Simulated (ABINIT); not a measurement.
# KI (Pm-3m): G0W0 in ABINIT against the wavefunction cutoff in GW

How does the gap of KI (Pm-3m) converge in the wavefunction cutoff in GW?

Method: LDA and many-body steps on it, plane waves, in ABINIT 10.8.3.

## Step 1: The structure

Symmetry: Pm-3m, No. 221, cubic system. Conventional cell: a = 4.291 Å, b = 4.291 Å, c = 4.291 Å, α = 90.00°, β = 90.00°, γ = 90.00°. K has 8 I at 3.72 Å nearest. Nearest to I lie 8 K at 3.72 Å. Farther neighbours and most contacts between anions are not listed.

The cell and positions are those that the Materials Project relaxed with its own functionals (PBE, PBE+U or r2SCAN), kept fixed. This is not the form that KI usually takes at ambient conditions. Spin-orbit coupling is left out unless a step names it.

## Step 2: Screening, 2×2×2 mesh, 40 bands, screening to 106.1 eV

This step: ABINIT 10.8.3; RPA screening on LDA, plane waves, norm-conserving pseudopotentials.

The RPA dielectric matrix is built and inverted for each q.

Input file run.abi:

```
acell 3*1.0 Angstrom
rprim 
  4.291196660000 0.000000000000 0.000000000000
  0.000000000000 4.291196660000 0.000000000000
  0.000000000000 0.000000000000 4.291196660000
ntypat 2
znucl 19 53
natom 2
typat 1 2
xred 
  0.000000000000 0.000000000000 0.000000000000
  0.500000000000 0.500000000000 0.500000000000
pp_dirpath "pseudos"
pseudos "K.upf, I.upf"
ecut 32
ngkpt 2 2 2
nshiftk 1
shiftk 0 0 0
kptopt 1
chksymbreak 0
istwfk *1
occopt 1
irdwfk 1
optdriver 3
nband 40
ecuteps 3.9
inclvkb 2
awtr 1
symchi 1
ecutwfn 9.6
indata_prefix "in"
outdata_prefix "out"
tmpdata_prefix "tmp"
```

Launch:

```sh
$ OMP_NUM_THREADS=1 mpirun -n 4 abinit run.abi > log
```

Log:

```text
.Version 10.8.3 of ABINIT. v10.8.2 released Aug 2026.

 Symmetries : space group Pm -3 m (#221); Bravais cP (primitive cubic)
[... echo of the input left out ...]
== DATASET  1 ==================================================================
-   mpi_nproc: 4, omp_nthreads: 1 (-1 if OMP is not activated)

--- !DatasetInfo
iteration_state: {dtset: 1, }
dimensions: {natom: 2, nkpt: 4, mband: 40, nsppol: 1, nspinor: 1, nspden: 1, mpw: 768, }
cutoff_energies: {ecut:   9.6, pawecutdg:  -1.0, }
electrons: {nelect:   1.60000000E+01, charge:   0.00000000E+00, occopt:   1.00000000E+00, tsmear:   1.00000000E-02, }

 SCREENING: Calculation of the susceptibility and dielectric matrices

 Based on a program developped by R.W. Godby, V. Olevano, G. Onida, and L. Reining.
 Incorporated in ABINIT by V. Olevano, G.-M. Rignanese, and M. Torrent.
.Using double precision arithmetic ; gwpc =  8

[... cell and pseudopotentials left out ...]
--------------------------------------------------------------------------------

 ==== K-mesh for the wavefunctions ====
 Number of points in the irreducible wedge :     4
[... list of points left out ...]
 Together with 48 symmetry operations and time-reversal symmetry
 yields     8 points in the full Brillouin Zone.

 ==== Q-mesh for the screening function ====
 Number of points in the irreducible wedge :     4
[... list of points left out ...]
 Together with 48 symmetry operations and time-reversal symmetry
 yields     8 points in the full Brillouin Zone.

 setmesh: FFT mesh size selected  =    18x   18x   18
          total number of points  =         5832

 vcoul_init : cutoff-mode = AUXILIARY_FUNCTION
 q-points for optical limit:   1
     1)      0.000010    0.000020    0.000030

- screening: taking advantage of time-reversal symmetry
- Maximum band index for partially occupied states nbvw = 8
- Remaining bands to be divided among processors   nbcw = 32
- Number of bands treated by each node ~8

 Number of electrons calculated from density =   15.9795; Expected =   16.0000
 average of density, n =  0.029966
 r_s =    1.9972
 omega_plasma =   16.6983 [eV]

 calculating chi0 at frequencies [eV] :
  1    0.000000E+00    0.000000E+00
  2    0.000000E+00    1.669827E+01

--------------------------------------------------------------------------------
  q-point number  1        q = ( 0.000000, 0.000000, 0.000000) [r.l.u.]
--------------------------------------------------------------------------------
[... chi0 elements left out ...]
 For q-point:  0.000010 0.000020 0.000030
  dielectric constant =   4.8037
  dielectric constant without local fields =   5.7590

  Average fulfillment of the sum rule on Im[epsilon] for q-point    1 :     55.72  [%]
[... wings left out ...]
  q-point number  2        q = ( 0.500000, 0.000000, 0.000000) [r.l.u.]
--------------------------------------------------------------------------------
[... chi0 elements left out ...]
  Average fulfillment of the sum rule on Im[epsilon] for q-point    2 :     69.35  [%]

 [... 2 further q-points ...]
```

Run time: 2.5 s. Hardware: 4 MPI ranks of Arm Neoverse V1, shared host; peak memory 0.07 GiB; 9.6 s of CPU time.

Numbers from this step:

| Quantity | Value |
| --- | --- |
| ε∞ with local fields, on this mesh, along the program's q direction | 4.804 |
| the same without local fields | 5.759 |
| plasma frequency | 16.70 eV |
| plane waves in the screening matrix | 179 |

Local fields lower ε∞ by 17 %. On a Γ-centred mesh this coarse the value itself is usually too large, while a short band sum pulls it down.

## Step 3: 9.6 Ha

This step: G0W0 on LDA, plane waves, norm-conserving pseudopotentials.

Changes to run.abi since step 2:

```diff
@@ -23,8 +23,17 @@
 irdwfk 1
-optdriver 3
+optdriver 4
 nband 40
+gwcalctyp 0
+ecutsigx 9.6
+symsigma 1
+nkptgw 2
+kptgw 
+  0.5000000000 0.5000000000 0.0000000000
+  0.0000000000 0.0000000000 0.0000000000
+bdgw 
+  6 10
+  6 11
 ecuteps 3.9
-inclvkb 2
-awtr 1
-symchi 1
+irdscr 1
+ppmodel 1
 ecutwfn 9.6
```

Log:

```text
.Version 10.8.3 of ABINIT. v10.8.2 released Aug 2026.

 Symmetries : space group Pm -3 m (#221); Bravais cP (primitive cubic)
[... echo of the input left out ...]
== DATASET  1 ==================================================================
-   mpi_nproc: 4, omp_nthreads: 1 (-1 if OMP is not activated)

--- !DatasetInfo
iteration_state: {dtset: 1, }
dimensions: {natom: 2, nkpt: 4, mband: 40, nsppol: 1, nspinor: 1, nspden: 1, mpw: 768, }
cutoff_energies: {ecut:   9.6, pawecutdg:  -1.0, }
electrons: {nelect:   1.60000000E+01, charge:   0.00000000E+00, occopt:   1.00000000E+00, tsmear:   1.00000000E-02, }

 SIGMA: Calculation of the GW corrections

 Based on a program developped by R.W. Godby, V. Olevano, G. Onida, and L. Reining.
 Incorporated in ABINIT by V. Olevano, G.-M. Rignanese, and M. Torrent.
.Using double precision arithmetic ; gwpc =  8

[... cell and pseudopotentials left out ...]
--------------------------------------------------------------------------------

 ==== K-mesh for the wavefunctions ====
 Number of points in the irreducible wedge :     4
[... list of points left out ...]
 Together with 48 symmetry operations and time-reversal symmetry
 yields     8 points in the full Brillouin Zone.

 ==== Q-mesh for screening function ====
 Number of points in the irreducible wedge :     4
[... list of points left out ...]
 Together with 48 symmetry operations and time-reversal symmetry
 yields     8 points in the full Brillouin Zone.

 vcoul_init : cutoff-mode = AUXILIARY_FUNCTION
 q-points for optical limit:   1
     1)      0.000010    0.000020    0.000030
 setmesh: FFT mesh size selected  =    24x   24x   24
          total number of points  =        13824

 Number of electrons calculated from density =   15.9795; Expected =   16.0000
 average of density, n =  0.029966
 r_s =    1.9972
 omega_plasma =   16.6983 [eV]

 === KS Band Gaps ===
  >>>> For spin  1
   Minimum direct gap =   3.3522 [eV], located at k-point      :   0.0000  0.0000  0.0000
   Fundamental gap    =   2.9838 [eV], Top of valence bands at :   0.5000  0.5000  0.0000
                                       Bottom of conduction at :   0.0000  0.0000  0.0000
 SIGMA fundamental parameters:
 PLASMON POLE MODEL  1
 number of plane-waves for SigmaX                  739
 number of plane-waves for SigmaC and W            179
 number of plane-waves for wavefunctions           739
 number of bands                                    40
 number of independent spin polarizations            1
 number of spinorial components                      1
 number of k-points in IBZ                           4
 number of q-points in IBZ                           4
 number of symmetry operations                      48
 number of k-points in BZ                            8
 number of q-points in BZ                            8
 number of frequencies for dSigma/dE                 9
 frequency step for dSigma/dE [eV]                0.25
 number of omega for Sigma on real axis              0
 max omega for Sigma on real axis  [eV]           0.00
 zcut for avoiding poles [eV]                     0.10

 EPSILON^-1 parameters (SCR file):
 dimension of the eps^-1 matrix on file            179
 dimension of the eps^-1 matrix used               179
 number of plane-waves for wavefunctions           739
 number of bands                                    40
 number of q-points in IBZ                           4
 number of frequencies                               2
 number of real frequencies                          1
 number of imag frequencies                          1

 matrix elements of self-energy operator (all in [eV])

 Perturbative Calculation

--- !SelfEnergy_ee
iteration_state: {dtset: 1, }
kpoint     : [   0.500,    0.500,    0.000, ]
spin       : 1
KS_gap     :    3.663
QP_gap     :    5.450
Delta_QP_KS:    1.787
data: !SigmaeeData |
     Band     E0 <VxcDFT>   SigX SigC(E0)      Z dSigC/dE  Sig(E)    E-E0       E
        6  -0.429 -10.324 -13.503   2.189   0.802  -0.247 -11.118  -0.794  -1.223
        7  -0.429 -10.324 -13.503   2.189   0.802  -0.247 -11.118  -0.794  -1.223
        8   1.313 -11.348 -14.377   2.270   0.807  -0.239 -11.961  -0.613   0.700
        9   4.976  -7.346  -2.985  -2.954   0.835  -0.197  -6.171   1.175   6.150
       10   6.804  -8.487  -3.563  -2.967   0.834  -0.199  -6.855   1.633   8.436

--- !SelfEnergy_ee
iteration_state: {dtset: 1, }
kpoint     : [   0.000,    0.000,    0.000, ]
spin       : 1
KS_gap     :    3.352
QP_gap     :    5.205
Delta_QP_KS:    1.852
data: !SigmaeeData |
     Band     E0 <VxcDFT>   SigX SigC(E0)      Z dSigC/dE  Sig(E)    E-E0       E
        6   0.944 -11.104 -14.163   2.239   0.806  -0.240 -11.765  -0.661   0.284
        7   0.944 -11.104 -14.163   2.239   0.806  -0.240 -11.765  -0.661   0.284
        8   0.944 -11.104 -14.163   2.239   0.806  -0.240 -11.765  -0.661   0.284
        9   4.297  -7.481  -2.978  -3.078   0.836  -0.197  -6.290   1.192   5.488
       10   5.876  -7.741  -3.125  -2.946   0.834  -0.199  -6.348   1.392   7.268
       11   5.876  -7.741  -3.125  -2.946   0.834  -0.199  -6.348   1.392   7.268

== END DATASET(S) ==============================================================
================================================================================

 -outvars: echo values of variables after computation  --------
           etotal      0.0000000000E+00
            nband          40
             nkpt           4
          spgroup         221
 [... the other variables as echoed above ...]

 Calculation completed.
```

Wall time 3.1 s (4 MPI ranks); peak memory 0.27 GiB.

This step gave:

| Property | Result |
| --- | --- |
| G0W0 gap on the points computed | 4.788 eV |
| starting gap on the mesh | 2.984 eV |
| k of the valence top | 0.5, 0.5, 0 |
| k of the conduction bottom | 0, 0, 0 |
| Z at the valence top | 0.807 |
| Z at the conduction bottom | 0.836 |
| least direct G0W0 gap on the computed points | 5.204 eV |

## Step 4: Screening, 2×2×2 mesh, 40 bands, screening to 106.1 eV

This step: RPA screening on LDA, plane waves, norm-conserving pseudopotentials.

Changes to run.abi since step 3:

```diff
@@ -23,18 +23,9 @@
 irdwfk 1
-optdriver 4
+optdriver 3
 nband 40
-gwcalctyp 0
-ecutsigx 9.6
-symsigma 1
-nkptgw 2
-kptgw 
-  0.5000000000 0.5000000000 0.0000000000
-  0.0000000000 0.0000000000 0.0000000000
-bdgw 
-  6 10
-  6 11
 ecuteps 3.9
-irdscr 1
-ppmodel 1
-ecutwfn 9.6
+inclvkb 2
+awtr 1
+symchi 1
+ecutwfn 16
 indata_prefix "in"
```

Log:

```text
.Version 10.8.3 of ABINIT. v10.8.2 released Aug 2026.

 Symmetries : space group Pm -3 m (#221); Bravais cP (primitive cubic)
[... echo of the input left out ...]
== DATASET  1 ==================================================================
-   mpi_nproc: 4, omp_nthreads: 1 (-1 if OMP is not activated)

--- !DatasetInfo
iteration_state: {dtset: 1, }
dimensions: {natom: 2, nkpt: 4, mband: 40, nsppol: 1, nspinor: 1, nspden: 1, mpw: 1654, }
cutoff_energies: {ecut:  16.0, pawecutdg:  -1.0, }
electrons: {nelect:   1.60000000E+01, charge:   0.00000000E+00, occopt:   1.00000000E+00, tsmear:   1.00000000E-02, }

 SCREENING: Calculation of the susceptibility and dielectric matrices

 Based on a program developped by R.W. Godby, V. Olevano, G. Onida, and L. Reining.
 Incorporated in ABINIT by V. Olevano, G.-M. Rignanese, and M. Torrent.
.Using double precision arithmetic ; gwpc =  8

[... cell and pseudopotentials left out ...]
--------------------------------------------------------------------------------

 ==== K-mesh for the wavefunctions ====
 Number of points in the irreducible wedge :     4
[... list of points left out ...]
 Together with 48 symmetry operations and time-reversal symmetry
 yields     8 points in the full Brillouin Zone.

 ==== Q-mesh for the screening function ====
 Number of points in the irreducible wedge :     4
[... list of points left out ...]
 Together with 48 symmetry operations and time-reversal symmetry
 yields     8 points in the full Brillouin Zone.

 setmesh: FFT mesh size selected  =    24x   24x   24
          total number of points  =        13824

 vcoul_init : cutoff-mode = AUXILIARY_FUNCTION
 q-points for optical limit:   1
     1)      0.000010    0.000020    0.000030

- screening: taking advantage of time-reversal symmetry
- Maximum band index for partially occupied states nbvw = 8
- Remaining bands to be divided among processors   nbcw = 32
- Number of bands treated by each node ~8

 Number of electrons calculated from density =   15.9976; Expected =   16.0000
 average of density, n =  0.030000
 r_s =    1.9965
 omega_plasma =   16.7077 [eV]

 calculating chi0 at frequencies [eV] :
  1    0.000000E+00    0.000000E+00
  2    0.000000E+00    1.670773E+01

--------------------------------------------------------------------------------
  q-point number  1        q = ( 0.000000, 0.000000, 0.000000) [r.l.u.]
--------------------------------------------------------------------------------
[... chi0 elements left out ...]
 For q-point:  0.000010 0.000020 0.000030
  dielectric constant =   4.7925
  dielectric constant without local fields =   5.7435

  Average fulfillment of the sum rule on Im[epsilon] for q-point    1 :     55.87  [%]
[... wings left out ...]
  q-point number  2        q = ( 0.500000, 0.000000, 0.000000) [r.l.u.]
--------------------------------------------------------------------------------
[... chi0 elements left out ...]
  Average fulfillment of the sum rule on Im[epsilon] for q-point    2 :     69.48  [%]

 [... 2 further q-points ...]
```

It took 2.7 s on 4 MPI ranks; peak memory 0.09 GiB.

This step gave:

```yaml
eps_infinity_with_local_fields_on_this_mesh_along_the_program_s_q_direction: 4.793
the_same_without_local_fields: 5.744
plasma_frequency: 16.71 eV
plane_waves_in_the_screening_matrix: 179
```

## Step 5: 16 Ha

The self-energy is evaluated for the states that the input lists, and the levels follow from it, in one-shot runs by the linearised quasiparticle equation.

This step: G0W0 on LDA, plane waves, norm-conserving pseudopotentials.

Changes to run.abi since step 4:

```diff
@@ -23,8 +23,17 @@
 irdwfk 1
-optdriver 3
+optdriver 4
 nband 40
+gwcalctyp 0
+ecutsigx 16
+symsigma 1
+nkptgw 2
+kptgw 
+  0.5000000000 0.5000000000 0.0000000000
+  0.0000000000 0.0000000000 0.0000000000
+bdgw 
+  6 10
+  6 11
 ecuteps 3.9
-inclvkb 2
-awtr 1
-symchi 1
+irdscr 1
+ppmodel 1
 ecutwfn 16
```

Log:

```text
.Version 10.8.3 of ABINIT. v10.8.2 released Aug 2026.

 Symmetries : space group Pm -3 m (#221); Bravais cP (primitive cubic)
[... echo of the input left out ...]
== DATASET  1 ==================================================================
-   mpi_nproc: 4, omp_nthreads: 1 (-1 if OMP is not activated)

--- !DatasetInfo
iteration_state: {dtset: 1, }
dimensions: {natom: 2, nkpt: 4, mband: 40, nsppol: 1, nspinor: 1, nspden: 1, mpw: 1654, }
cutoff_energies: {ecut:  16.0, pawecutdg:  -1.0, }
electrons: {nelect:   1.60000000E+01, charge:   0.00000000E+00, occopt:   1.00000000E+00, tsmear:   1.00000000E-02, }

 SIGMA: Calculation of the GW corrections

 Based on a program developped by R.W. Godby, V. Olevano, G. Onida, and L. Reining.
 Incorporated in ABINIT by V. Olevano, G.-M. Rignanese, and M. Torrent.
.Using double precision arithmetic ; gwpc =  8

[... cell and pseudopotentials left out ...]
--------------------------------------------------------------------------------

 ==== K-mesh for the wavefunctions ====
 Number of points in the irreducible wedge :     4
[... list of points left out ...]
 Together with 48 symmetry operations and time-reversal symmetry
 yields     8 points in the full Brillouin Zone.

 ==== Q-mesh for screening function ====
 Number of points in the irreducible wedge :     4
[... list of points left out ...]
 Together with 48 symmetry operations and time-reversal symmetry
 yields     8 points in the full Brillouin Zone.

 vcoul_init : cutoff-mode = AUXILIARY_FUNCTION
 q-points for optical limit:   1
     1)      0.000010    0.000020    0.000030
 setmesh: FFT mesh size selected  =    30x   30x   30
          total number of points  =        27000

 Number of electrons calculated from density =   15.9976; Expected =   16.0000
[...]
number of omega for Sigma on real axis              0
 max omega for Sigma on real axis  [eV]           0.00
 zcut for avoiding poles [eV]                     0.10

 EPSILON^-1 parameters (SCR file):
 dimension of the eps^-1 matrix on file            179
 dimension of the eps^-1 matrix used               179
 number of plane-waves for wavefunctions          1647
 number of bands                                    40
 number of q-points in IBZ                           4
 number of frequencies                               2
 number of real frequencies                          1
 number of imag frequencies                          1

 matrix elements of self-energy operator (all in [eV])

 Perturbative Calculation

--- !SelfEnergy_ee
iteration_state: {dtset: 1, }
kpoint     : [   0.500,    0.500,    0.000, ]
spin       : 1
KS_gap     :    3.663
QP_gap     :    5.452
Delta_QP_KS:    1.789
data: !SigmaeeData |
     Band     E0 <VxcDFT>   SigX SigC(E0)      Z dSigC/dE  Sig(E)    E-E0       E
        6  -0.429 -10.325 -13.512   2.186   0.802  -0.247 -11.128  -0.802  -1.231
        7  -0.429 -10.325 -13.512   2.186   0.802  -0.247 -11.128  -0.802  -1.231
        8   1.313 -11.348 -14.379   2.268   0.807  -0.240 -11.963  -0.615   0.698
[...]
--- !SelfEnergy_ee
iteration_state: {dtset: 1, }
kpoint     : [   0.000,    0.000,    0.000, ]
spin       : 1
KS_gap     :    3.352
QP_gap     :    5.209
Delta_QP_KS:    1.856
data: !SigmaeeData |
     Band     E0 <VxcDFT>   SigX SigC(E0)      Z dSigC/dE  Sig(E)    E-E0       E
[...]
10   5.876  -7.796  -3.164  -2.959   0.833  -0.200  -6.402   1.394   7.270
       11   5.876  -7.796  -3.164  -2.959   0.833  -0.200  -6.402   1.394   7.270

== END DATASET(S) ==============================================================
================================================================================

 -outvars: echo values of variables after computation  --------
           etotal      0.0000000000E+00
            nband          40
             nkpt           4
          spgroup         221
 [... the other variables as echoed above ...]

 Calculation completed.
```

Run time: 3.2 s. Hardware: 4 MPI ranks; peak memory 0.35 GiB; 13 s of CPU time.

This step gave:

```yaml
g0w0_gap_on_the_points_computed: 4.790 eV
starting_gap_on_the_mesh: 2.984 eV
k_of_the_valence_top: 0.5, 0.5, 0
k_of_the_conduction_bottom: 0, 0, 0
z_at_the_valence_top: 0.807
z_at_the_conduction_bottom: 0.835
least_direct_g0w0_gap_on_the_computed_points: 5.208 eV
```

The gap on the mesh goes from 2.98 eV to 4.79 eV, a correction of +1.81 eV.

(Continued in part 2 of 2.)

[Paths, hosts, dates, memory and timing lines, banners, echoed tables and standing remarks are left out of the program output.]

[Logs are printed without paths, hosts, clocks, repeated set-up lines and the standing remarks that a program may print on its own settings, such as how far it seeks lower states.]

[Runs of the session that timed out or met a known fault of the program may be left out.]

[Hosts, paths, dates, database ids (printed as entryN), source tags and the programs' standing remarks are cut or masked in the printed files.]

[G0W0 gaps are taken among the corrected bands and points alone; a level outside them can change the order at an edge.]

[Where the unnamed code stands beside ABINIT at settings called matched, ABINIT's density can come from a denser mesh and the files from another edition; pairs whose starting gaps differed by over 0.03 eV were left out, so agreement reads better than it is.]
